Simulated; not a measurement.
## V_Na-H in NaCl (Fm-3m), charge +1

Wanted: the geometry of V_Na-H at charge +1 in NaCl (Fm-3m), and the states that it brings. We take a cell of 24 host atoms with 1 Na taken out and 1 H put in.

Main program and level: unnamed code; plane-wave PAW DFT, PBEsol; relaxation and single points of a defect supercell at fixed charge in a uniform background.

Report form: the programs' logs are mostly left out.

### Step 1. Starting point

The cell holds 24 atoms: 11 Na, 12 Cl and 1 H. Cell: a = 7.922 Å, b = 7.922 Å, c = 11.883 Å, α = 60.0°, β = 60.0°, γ = 60.0°. It derives from NaCl (space group Fm-3m). Nearest the centre at fractional (0.500, 0.500, 0.667): H24 at 1.30 Å, Cl6 at 2.80 Å, Cl16 at 2.80 Å, Cl10 at 2.80 Å, Cl22 at 2.80 Å, Cl18 at 2.80 Å, Cl12 at 2.80 Å, Na19 at 3.96 Å. The cell carries charge +1.

Known beforehand: the electronic dielectric constant, 2.56, and the static one, 6.02, from a response run on this crystal (DFPT, PBEsol) at that run's own cell.

The cell's shortest repeat is 7.9 Å.

The total moment is held at 1 μB.

### Step 2. Relaxing the atoms, PBEsol

Each atom starts 0.08 Å or so off its site in a random direction. Forces are taken on a 2×2×2 shifted mesh. The cell holds 1 electron fewer than the neutral one, with a uniform background that keeps it neutral on the whole. The electron count is odd, so at least one spin is unpaired; this run locks the moment at 1 μB.

qp1_M1.relax/input.yaml reads:

```yaml
crystal:
  lattice:
    - [0.0, 5.60192127, 5.60192127]
    - [5.60192127, 0.0, 5.60192127]
    - [8.4028819, 8.4028819, 0.0]
  atoms:
    - { symbol: Na, position: [0.0, 0.0, 0.0] }
    - { symbol: Cl, position: [0.25, 0.25, 0.16666667] }
    - { symbol: Na, position: [0.0, 0.0, 0.33333333] }
    - { symbol: Cl, position: [0.25, 0.25, 0.5] }
    - { symbol: Na, position: [0.0, 0.0, 0.66666667] }
    - { symbol: Cl, position: [0.25, 0.25, 0.83333333] }
    - { symbol: Na, position: [0.0, 0.5, 0.0] }
    - { symbol: Cl, position: [0.25, 0.75, 0.16666667] }
    - { symbol: Na, position: [0.0, 0.5, 0.33333333] }
    - { symbol: Cl, position: [0.25, 0.75, 0.5] }
    - { symbol: Na, position: [0.0, 0.5, 0.66666667] }
    - { symbol: Cl, position: [0.25, 0.75, 0.83333333] }
    - { symbol: Na, position: [0.5, 0.0, 0.0] }
    - { symbol: Cl, position: [0.75, 0.25, 0.16666667] }
    - { symbol: Na, position: [0.5, 0.0, 0.33333333] }
    - { symbol: Cl, position: [0.75, 0.25, 0.5] }
    - { symbol: Na, position: [0.5, 0.0, 0.66666667] }
    - { symbol: Cl, position: [0.75, 0.25, 0.83333333] }
    - { symbol: Na, position: [0.5, 0.5, 0.0] }
    - { symbol: Cl, position: [0.75, 0.75, 0.16666667] }
    - { symbol: Na, position: [0.5, 0.5, 0.33333333] }
    - { symbol: Cl, position: [0.75, 0.75, 0.5] }
    - { symbol: Cl, position: [0.75, 0.75, 0.83333333] }
    - { symbol: H, position: [0.615787, 0.384213, 0.589475] }
  host:
    repeats: [2, 2, 3]
    atoms:
      - { symbol: Na, position: [0.0, 0.0, 0.0] }
      - { symbol: Cl, position: [0.5, 0.5, 0.5] }
total_charge: 1
basis:
  ecutwfc: 420
  xc_grid: 2
hamiltonian:
  xc: pbesol
  pseudopotentials: { kind: paw, paw: { folder: soft_1 }, xc_functional: pbe }
kpoints:
  mp_grid: { grid: [2, 2, 2], shift: [0.5, 0.5, 0.5] }
magnetization:
  spin_polarized: true
  initial_magnetization: 1
  spin_locking: { lock_magnetization: hard }
scf:
  occupations: { method: fixed }
  max_iter: 100
output:
  forces: true
  charged_corrections:
    epsilon: 2.56
    static_epsilon: 6.02
    defect_position: [0.5, 0.5, 0.666667]
relax:
  f_tol: 0.03
  max_steps: 80
  random_displacement: { amplitude: 0.08, seed: 9815 }
checkpoint:
  write: "../qp1_M1.relax.run"
  compress: false
  write_wavefunctions: true
  write_every: 100000
```

The run is started by

```
> dft run input.yaml --threads 4 --pin off --max-ram 15073MiB --backend cpu --events-out ev --progress --plain --runs-dir out
```

It took 11 min on 4 threads of Arm Neoverse N1, shared host; peak memory 1.6 GiB.

Step by step:

| step | energy less that of the first step (eV) | largest force component (eV/Å) |
| --- | --- | --- |
| 1 | 0.0000 | 3.2694 |
| 2 | -0.7128 | 1.9063 |
| 3 | -0.8353 | 1.6182 |
| 4 | -0.8899 | 0.2168 |
| 5 | -0.9002 | 0.2490 |
| 6 | -0.9102 | 0.3442 |
| 7 | -0.9301 | 0.3344 |
| 8 | -0.9675 | 0.1496 |
| 9 | -1.0078 | 0.2385 |
| 10 | -1.0365 | 0.2408 |
| 11 | -1.0275 | 0.3508 |
| 12 | -1.0486 | 0.1286 |
| 13 | -1.0521 | 0.0043 |
| 14 | -1.0521 | 0.0042 |

Relaxation step 11 was tried and not accepted.

The atoms that moved most (Å, from the sites as typed, ahead of the random displacement, the mean shift of all atoms taken out):

| atom | dx | dy | dz | length |
| --- | --- | --- | --- | --- |
| H24 | 0.129 | 1.124 | 0.002 | 1.132 |
| Cl16 | 0.485 | 0.157 | 0.007 | 0.510 |
| Cl18 | -0.166 | -0.355 | -0.005 | 0.392 |
| Na5 | -0.214 | 0.172 | -0.001 | 0.275 |
| Cl10 | -0.072 | -0.199 | 0.004 | 0.212 |
| Cl22 | 0.042 | -0.026 | 0.200 | 0.206 |
| Na3 | -0.108 | -0.127 | 0.101 | 0.195 |
| Cl6 | -0.016 | -0.079 | -0.177 | 0.194 |

Final coordinates:

```xyz
24
Lattice="0.0000 5.6019 5.6019 5.6019 0.0000 5.6019 8.4029 8.4029 0.0000" Properties=species:S:1:pos:R:3 pbc="T T T"
Na    0.0310   -0.0419   -0.1000
Cl    2.8048    2.7719    2.8139
Na    2.6863    2.6859    0.0967
Cl    5.5625    5.6085    2.7980
Na    5.3815    5.7868   -0.0055
Cl    8.3805    8.3365    2.6196
Na    2.7571   -0.0260    2.8050
Cl    5.5482    2.7392    5.6056
Na    5.6398    2.7906    2.8425
Cl    8.3242    5.4155    5.6019
Na    8.3553    5.5718    2.8335
Cl   11.2954    8.4425    5.5775
Na   -0.0359    2.7186    2.7777
Cl    2.8070    5.5438    5.5939
Na    2.7821    5.6005    2.7789
Cl    6.0807    8.5728    5.6049
Na    5.5967    8.4145    2.7344
Cl    8.2309   10.8609    5.5922
Na    2.7581    2.7515    5.6127
Cl    5.5887    5.5658    8.3594
Na    5.5979    5.5091    5.5794
Cl    8.4383    8.3894    8.5985
Cl   11.1558   11.1968    8.4076
H     7.2281    9.5398    5.5990
```

The largest force component ends at 0.0042 eV/Å, within the tolerance of 0.03 eV/Å. The energy fell by 1.05 eV, counted from the randomly displaced start.

The atoms nearest to the centre after the run:

| atom | distance (Å) |
| --- | --- |
| H24 | 1.635 |
| Cl16 | 2.328 |
| Cl18 | 2.464 |
| Cl12 | 2.893 |
| Cl6 | 2.983 |
| Cl10 | 2.988 |
| Cl22 | 2.997 |
| Na5 | 3.675 |

Neighbours of the added atoms: H24: Cl16 1.50, Cl18 1.66, Na5 2.61 Å.

Among the atoms that came to bonding distance: Cl18–H24 1.66 Å (from 3.09).

### Step 3. Single point

This run also reports how far each state near the gap is spread, and the spin density at the nuclei.

qp1_M1.point/input.yaml reads:

```yaml
crystal:
  checkpoint: "../qp1_M1.relax.run"
  host: checkpoint
total_charge: 1
basis:
  ecutwfc: 420
  xc_grid: 2
hamiltonian:
  xc: pbesol
  pseudopotentials: { kind: paw, paw: { folder: soft_1 }, xc_functional: pbe }
kpoints:
  mp_grid: { grid: [2, 2, 2], shift: [0.5, 0.5, 0.5] }
magnetization:
  spin_polarized: true
  initial_magnetization: 1
  spin_locking: { lock_magnetization: hard }
scf:
  occupations: { method: fixed }
  max_iter: 100
output:
  forces: true
  eigenvalues: true
  charged_corrections:
    epsilon: 2.56
    static_epsilon: 6.02
    defect_position: [0.5, 0.5, 0.666667]
  eigenstates: { localisation: true }
  populations: true
  efg: {}
  band_densities: [{ bands: [v1, v1] }, { bands: [c1, c1] }]
  write_density: true
  write_potential: true
  volumetric_format: npy
checkpoint:
  read: "../qp1_M1.relax.run"
  write: "../qp1_M1.point.run"
  compress: false
  write_wavefunctions: false
  write_every: 100000
```

Wall time 26 s (4 threads); peak memory 1.5 GiB.

From eigenstates.tsv, first k-point; energies on the run's zero. The participation number counts the atoms that a state is spread over, of 24; bands count from 0.

| spin | band | energy (eV) | occupation | participation | largest share on | share |
| --- | --- | --- | --- | --- | --- | --- |
| down | 85 | 0.596 | 1.00 | 8.2 | Cl22 | 0.21 |
| down | 86 | 0.626 | 1.00 | 6.8 | Cl2 | 0.26 |
| down | 87 | 0.651 | 1.00 | 7.3 | Cl6 | 0.22 |
| down | 88 | 0.693 | 1.00 | 7.5 | Cl6 | 0.25 |
| down | 89 | 0.745 | 1.00 | 7.5 | Cl10 | 0.20 |
| down | 90 | 0.836 | 1.00 | 10.3 | Cl6 | 0.16 |
| down | 91 | 0.850 | 0.00 | 10.7 | Cl6 | 0.14 |
| down | 92 | 6.295 | 0.00 | 20.6 | Cl16 | 0.08 |
| down | 93 | 7.274 | 0.00 | 12.6 | H24 | 0.16 |
| down | 94 | 8.237 | 0.00 | 20.4 | Na9 | 0.08 |
| down | 95 | 8.283 | 0.00 | 19.7 | Cl16 | 0.08 |
| up | 86 | 0.528 | 1.00 | 8.5 | Cl6 | 0.19 |
| up | 87 | 0.563 | 1.00 | 9.8 | Cl22 | 0.15 |
| up | 88 | 0.572 | 1.00 | 7.7 | Cl2 | 0.17 |
| up | 89 | 0.624 | 1.00 | 8.5 | Cl22 | 0.18 |
| up | 90 | 0.739 | 1.00 | 11.1 | Cl6 | 0.13 |
| up | 91 | 0.747 | 1.00 | 11.5 | Cl6 | 0.12 |
| up | 92 | 6.282 | 0.00 | 20.7 | Cl16 | 0.08 |
| up | 93 | 7.264 | 0.00 | 12.6 | H24 | 0.16 |
| up | 94 | 8.223 | 0.00 | 20.5 | Na9 | 0.08 |
| up | 95 | 8.266 | 0.00 | 19.8 | Na3 | 0.08 |
| up | 96 | 8.301 | 0.00 | 21.9 | Cl18 | 0.07 |

Valence electrons by atom (Löwdin), nearest atoms first, with the excess over far atoms of the same element, which can also hold differences between inequivalent host sites (the log counts sites from 0):

| atom | distance from the centre (Å) | electrons | excess |
| --- | --- | --- | --- |
| H24 | 1.63 | 0.774 | - |
| Cl16 | 2.33 | 7.328 | -0.273 |
| Cl18 | 2.46 | 7.423 | -0.177 |
| Cl12 | 2.89 | 7.524 | -0.076 |
| Cl6 | 2.98 | 7.533 | -0.067 |
| Cl10 | 2.99 | 7.527 | -0.074 |
| Cl22 | 3.00 | 7.536 | -0.065 |
| Na5 | 3.67 | 8.297 | -0.006 |

The largest moments in the atoms' spheres: Cl12 0.14, Cl10 0.14, Cl6 0.14, Cl22 0.13, Cl8 0.08, Cl20 0.04 μB.

Contact couplings A = (2/3) μ0 ge μB gN μN ρs / (2S h), for each element's most abundant magnetic isotope:

| atom | isotope | distance from the centre (Å) | contact spin density (e/Å³) | A (MHz) |
| --- | --- | --- | --- | --- |
| Na3 | 23Na | 5.70 | -0.0200 | -3.5 |
| Na1 | 23Na | 5.56 | -0.0178 | -3.1 |
| Cl12 | 35Cl | 2.89 | 0.0403 | 2.6 |
| Cl10 | 35Cl | 2.99 | 0.0389 | 2.5 |
| Na11 | 23Na | 3.96 | -0.0140 | -2.5 |
| Na17 | 23Na | 3.91 | -0.0139 | -2.4 |
| Na7 | 23Na | 3.93 | -0.0129 | -2.3 |
| Cl6 | 35Cl | 2.98 | 0.0347 | 2.3 |
| Cl22 | 35Cl | 3.00 | 0.0338 | 2.2 |
| Na15 | 23Na | 3.95 | -0.0124 | -2.2 |

Spin density in the ab plane at fractional z = 0.667, through the centre, with atoms of Na and H within 0.45 Å of it.

Ten even steps from '0' (-2.78 × 1e-4 e/Å³) to '9' (7.18 × 1e-4 e/Å³), each cell a mean:
```
2122111112222223333222
2122233321222223455322
2222357642112212477532
1222358973112211368742
1123347995212321136752
1134434676323442113542
1135643444323565211232
1125653333323566421122
2123454322223455432222
2211233222222334322222
2221222222222223222222
2222244432222222222222
2222357753222222222222
2221258985322222233322
2221137996322210134332
2332114786422320024432
2454311355322332113332
2356531123322344322332
2346642112222244432222
2234543222222233332222
2222222222222222222222
3221111122122222222223
```
Columns run along a (7.9 Å), rows up along b (7.9 Å). Atoms in or near the plane, at fractional coordinates: Na at (0.04, 0.96), Na at (0.00, 0.50), Na at (0.50, 0.99), H at (0.71, 0.29).

Valence density in the ab plane at fractional z = 0.667, through the centre, with atoms of Na and H within 0.45 Å of it. It is the smooth field of the valence electrons, not physical close to the nuclei.

Ten steps, logarithmic in the rise over the least value, from '0' (0 e/Å³) to '9' (19 e/Å³), each cell a mean:
```
9972000003898300000016
7973000000366300000003
3542000000012100000000
0111000000000000000000
0000000000000000000000
0000000000000000000000
0000000000000000000000
0000000000000000000000
2000000000000000000134
7300000000000000000158
9720000000000000000159
9840000000000000000027
6630000000000000000002
1210000000000111111000
0000000000000123211000
0000000000000124321100
0000000000000122221000
0000000000000111111000
0000000000000011110000
1000000013310000000001
4200000025863000000014
8730000016996200000027
```
Columns run along a (7.9 Å), rows up along b (7.9 Å). Atoms in or near the plane, at fractional coordinates: Na at (0.04, 0.96), Na at (0.00, 0.50), Na at (0.50, 0.99), H at (0.71, 0.29).

Electrostatic potential energy in the ab plane at fractional z = 0.667, through the centre, with atoms of Na and H within 0.45 Å of it. With pseudopotentials it is smooth inside the atoms' cores, unlike the true potential.

Ten even steps from '0' (-62 eV) to '9' (9 eV), each cell a mean:
```
0038999997201699999983
2027999999744799999997
7558999999988899999999
9888999999999999999999
9999999999999999999999
9999999999999999999999
9999999999999999999999
9999999999999999999999
8999999999999999999876
2799999999999999999841
0289999999999999999850
0169999999999999999972
4479999999999999999997
8889999999999988999999
9999999999999975799999
9999999999999974489999
9999999999999997689999
9999999999999999999999
9999999999999999999999
8999999987789999999998
6899999984137999999986
0279999984003899999972
```
Columns run along a (7.9 Å; values clipped at the 3rd and 97th percentile), rows up along b (7.9 Å). Atoms in or near the plane, at fractional coordinates: Na at (0.04, 0.96), Na at (0.00, 0.50), Na at (0.50, 0.99), H at (0.71, 0.29).

### Step 4. Single point on the relaxed structure

qp1_M1.s4/input.yaml reads:

```yaml
crystal:
  checkpoint: "../qp1_M1.relax.run"
  host: checkpoint
total_charge: 1
basis:
  ecutwfc: 420
  xc_grid: 2
hamiltonian:
  xc: pbesol
  pseudopotentials: { kind: paw, paw: { folder: soft_1 }, xc_functional: pbe }
kpoints:
  mp_grid: { grid: [2, 2, 2], shift: [0.5, 0.5, 0.5] }
magnetization:
  spin_polarized: true
  initial_magnetization: 1
  spin_locking: { lock_magnetization: hard }
scf:
  occupations: { method: fixed }
  max_iter: 100
  eigensolver: { kind: davidson }
output:
  forces: true
  eigenvalues: true
  charged_corrections:
    epsilon: 2.56
    static_epsilon: 6.02
    defect_position: [0.5, 0.5, 0.666667]
checkpoint:
  write: "../qp1_M1.s4.run"
  compress: false
  write_wavefunctions: false
  write_every: 100000
```

Elapsed: 89 s, on 4 threads; peak memory 1.6 GiB; 5.9 min of CPU time.

The largest moments in the atoms' spheres: Cl12 0.14, Cl10 0.14, Cl6 0.14, Cl22 0.13, Cl8 0.08, Cl20 0.04 μB.

### Step 5. Single point on the relaxed structure

qp1_M1.s5/input.yaml, as its differences from qp1_M1.s4/input.yaml of step 4:

```diff
@@ -19,3 +19,3 @@
   max_iter: 100
-  eigensolver: { kind: davidson }
+  mixing: { algorithm: broyden }
 output:
@@ -28,3 +28,3 @@
 checkpoint:
-  write: "../qp1_M1.s4.run"
+  write: "../qp1_M1.s5.run"
   compress: false
```

It took 69 s on 4 threads; peak memory 1.5 GiB; 4.5 min of CPU time.

The largest moments in the atoms' spheres: Cl12 0.14, Cl10 0.14, Cl6 0.14, Cl22 0.13, Cl8 0.08, Cl20 0.04 μB.

### Step 6. A series in threads

qp1_M1.s0/input.yaml, as its differences from qp1_M1.s5/input.yaml of step 5:

```diff
@@ -19,3 +19,2 @@
   max_iter: 100
-  mixing: { algorithm: broyden }
 output:
@@ -28,3 +27,3 @@
 checkpoint:
-  write: "../qp1_M1.s5.run"
+  write: "../qp1_M1.s0.run"
   compress: false
```

Single points on the same structure, on Arm Neoverse N1, shared host:

| setting | threads | energy less the last (eV) | largest force (eV/Å) | SCF cycles | time | peak memory (GiB) |
| --- | --- | --- | --- | --- | --- | --- |
| 1 | 1 | 0.0000 | 0.004 | 24 | 4.1 min | 1.1 |
| 2 | 2 | 0.0000 | 0.004 | 24 | 2.1 min | 1.1 |
| 4 | 4 | 0.0000 | 0.004 | 24 | 65 s | 1.5 |
| 8 | 4 | 0.0000 | 0.004 | 24 | 63 s | 1.5 |

### Step 7. What came out

```json
{"charge": "+1", "total moment": "1.00 μB, locked in the input", "energy gained in the first finished relaxation of this state as set up": "1.05 eV, from the start as set up", "largest displacement from the places given at the start": "1.13 Å", "atoms nearest to the centre": "H 1.63, Cl 2.33, Cl 2.46, Cl 2.89, Cl 2.98, Cl 2.99, Cl 3.00 Å", "states at the filling edge": "highest filled above lowest empty", "largest moment in an atom's sphere": "0.14 μB on Cl12; 3 others come within a tenth of that"}
```

What this shows: At charge +1 the cell relaxes by 1.05 eV from its start (a figure that depends in part on that start) in its first finished relaxation; after the last one (PBEsol) atoms stand up to 1.13 Å from the places given at the start. The energy fell by 1.052 eV from the randomly displaced start; against the sites as typed, H24 ends farthest off, by 1.13 Å, once the mean shift is taken out. Under PBEsol at a 2×2×2 shifted mesh, the highest filled level lies above the lowest empty one, over k-points or spin channels, which fixed occupations don't describe. Under PBEsol the spin or a carrier reads as spread out; as far as it is, those hyperfine couplings shrink as the cell grows and aren't those of a centre alone. Keep in mind: the images are only 7.9 Å apart; PBEsol makes the gap too small and tends to spread out bound carriers.

[Logs are printed without paths, hosts, clocks, repeated set-up lines and the standing remarks that a program may print on its own settings, such as how far it seeks lower states.]

[Hosts, paths, dates, database ids (printed as entryN), source tags and the programs' standing remarks are cut or masked in the printed files.]

[A defect's name tells the site on which it was built; relaxed atoms can leave that site.]

[For some hosts the program warned that the k-mesh of the response run may be too coarse for force constants and the static dielectric constant; such warnings are not shown here.]
